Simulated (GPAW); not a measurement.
TaS2 (R-3m), S K edge of atom 2, with 3 Ta at 2.45 Å (pyramidal, site symmetry 3m). Method: GPAW, LDA, excited-electron core hole (neutral cell), 9-atom cell with 5.8 Å between holes, 4×4×4 k points, dipole transitions, Gaussian full width 0.9 eV up to 4 eV, rising linearly to 3.5 eV at 25 eV, without spin-orbit coupling.

```
Ta S
1.0
     1.66000    0.95840    6.09667
    -1.66000    0.95840    6.09667
     0.00000   -1.91680    6.09667
Ta S
1 2
Direct
  0.00000 0.00000 0.00000
  0.75000 0.75000 0.75000
  0.25000 0.25000 0.25000
```

Energy from the lowest empty level; a common scale on which the isotropic spectrum has a mean of 1 over the first 20 eV.

```
E (eV)  curve 1  curve 2
  -2.0     0.00     0.00
  -1.5     0.00     0.00
  -1.0     0.00     0.00
  -0.5     0.07     0.07
   0.0     0.50     0.37
   0.5     1.06     0.75
   1.0     1.08     0.94
   1.5     1.02     1.06
   2.0     0.67     0.84
   2.5     0.73     0.57
   3.0     1.37     0.52
   3.5     2.18     0.94
   4.0     1.68     1.10
   4.5     0.74     1.32
   5.0     0.47     1.59
   5.5     0.55     1.52
   6.0     0.85     1.61
   6.5     1.00     1.43
   7.0     0.89     1.02
   7.5     0.85     1.00
   8.0     1.05     1.31
   8.5     1.23     1.52
   9.0     1.28     1.48
   9.5     1.35     1.31
  10.0     1.45     1.15
  10.5     1.50     1.08
  11.0     1.44     1.04
  11.5     1.26     0.97
  12.0     1.04     0.88
  12.5     0.88     0.79
  13.0     0.81     0.71
  13.5     0.79     0.64
  14.0     0.76     0.63
  14.5     0.72     0.67
  15.0     0.72     0.75
  15.5     0.78     0.84
  16.0     0.86     0.89
  16.5     0.92     0.89
  17.0     0.94     0.84
  17.5     0.93     0.80
  18.0     0.91     0.78
  18.5     0.89     0.81
  19.0     0.87     0.87
  19.5     0.87     0.93
  20.0     0.87     0.96
  20.5     0.88     0.98
  21.0     0.90     0.99
  21.5     0.93     0.97
  22.0     0.95     0.93
  22.5     0.95     0.87
  23.0     0.94     0.79
  23.5     0.90     0.71
  24.0     0.84     0.64
  24.5     0.79     0.60
  25.0     0.75     0.58
  25.5     0.72     0.58
  26.0     0.71     0.60
  26.5     0.72     0.63
  27.0     0.73     0.67
  27.5     0.75     0.71
  28.0     0.77     0.76
  28.5     0.79     0.81
  29.0     0.81     0.86
  29.5     0.83     0.92
  30.0     0.85     0.98
  30.5     0.86     1.05
  31.0     0.87     1.13
  31.5     0.89     1.22
  32.0     0.90     1.31
```

The database entry behind the starting cell has ideal inner coordinates that were not refined, so it need not match the best structure at ambient conditions.

**Question.** The curves are for the electric vector along different Cartesian axes of the cell as given, averaged over the symmetry-equivalent atoms. Which is which?

Curve 1: along x (⊥ c) (the other in-plane axis gives the same curve within 3 %), main maxima 0.7 eV (1.10), 3.6 eV (2.21) and 10.5 eV (1.50). Curve 2: along z (c), main maxima 1.4 eV (1.06), 5.0 eV (1.59), 6.1 eV (1.62) and 8.6 eV (1.53). A K edge sees empty p states; the first features are S p mixed into the empty d states of the Ta neighbours, and the broad ones above probably into the cations' higher empty bands. Each direction probes the empty orbitals that point along it. The primitive cell holds an odd number of electrons, so a spin-paired run has to come out metallic; that is right for a metal, but some such compounds are magnetic or distorted insulators. The holes are only 5.8 Å apart, so the shape is probably not converged with cell size; no larger cell was run here.

Wall times of the underlying runs (GPAW, LDA, TaS2, cutoff 430 eV), all on 2 MPI ranks of Arm Neoverse V2, shared host:

| run | atoms | k-mesh | spectrum's k-mesh | empty bands | core hole | wall time |
| --- | --- | --- | --- | --- | --- | --- |
| SCF | 3 | 9×9×9 | – | – | – | 74 s |
| core-level spectrum | 9 | 4×4×3 | 4×4×4 | 122 | XCH | 4.4 min |

[Banner, clock and machine lines of the logs are left out without a mark of their own.]

[Logs are printed without paths, hosts, clocks, repeated set-up lines and the standing remarks that a program may print on its own settings, such as how far it seeks lower states.]

[Hosts, paths, dates, database ids (printed as entryN), source tags and the programs' standing remarks are cut or masked in the printed files.]

[Lists of maxima count a maximum above −3 eV only where it reaches 4 % of the highest in the window and stands out from its surroundings by 2 % of it (1.5 % where it reaches 55 %); shoulders and weaker maxima are passed over, and of the rest the first, up to two pre-edge ones and the few strongest are named.]
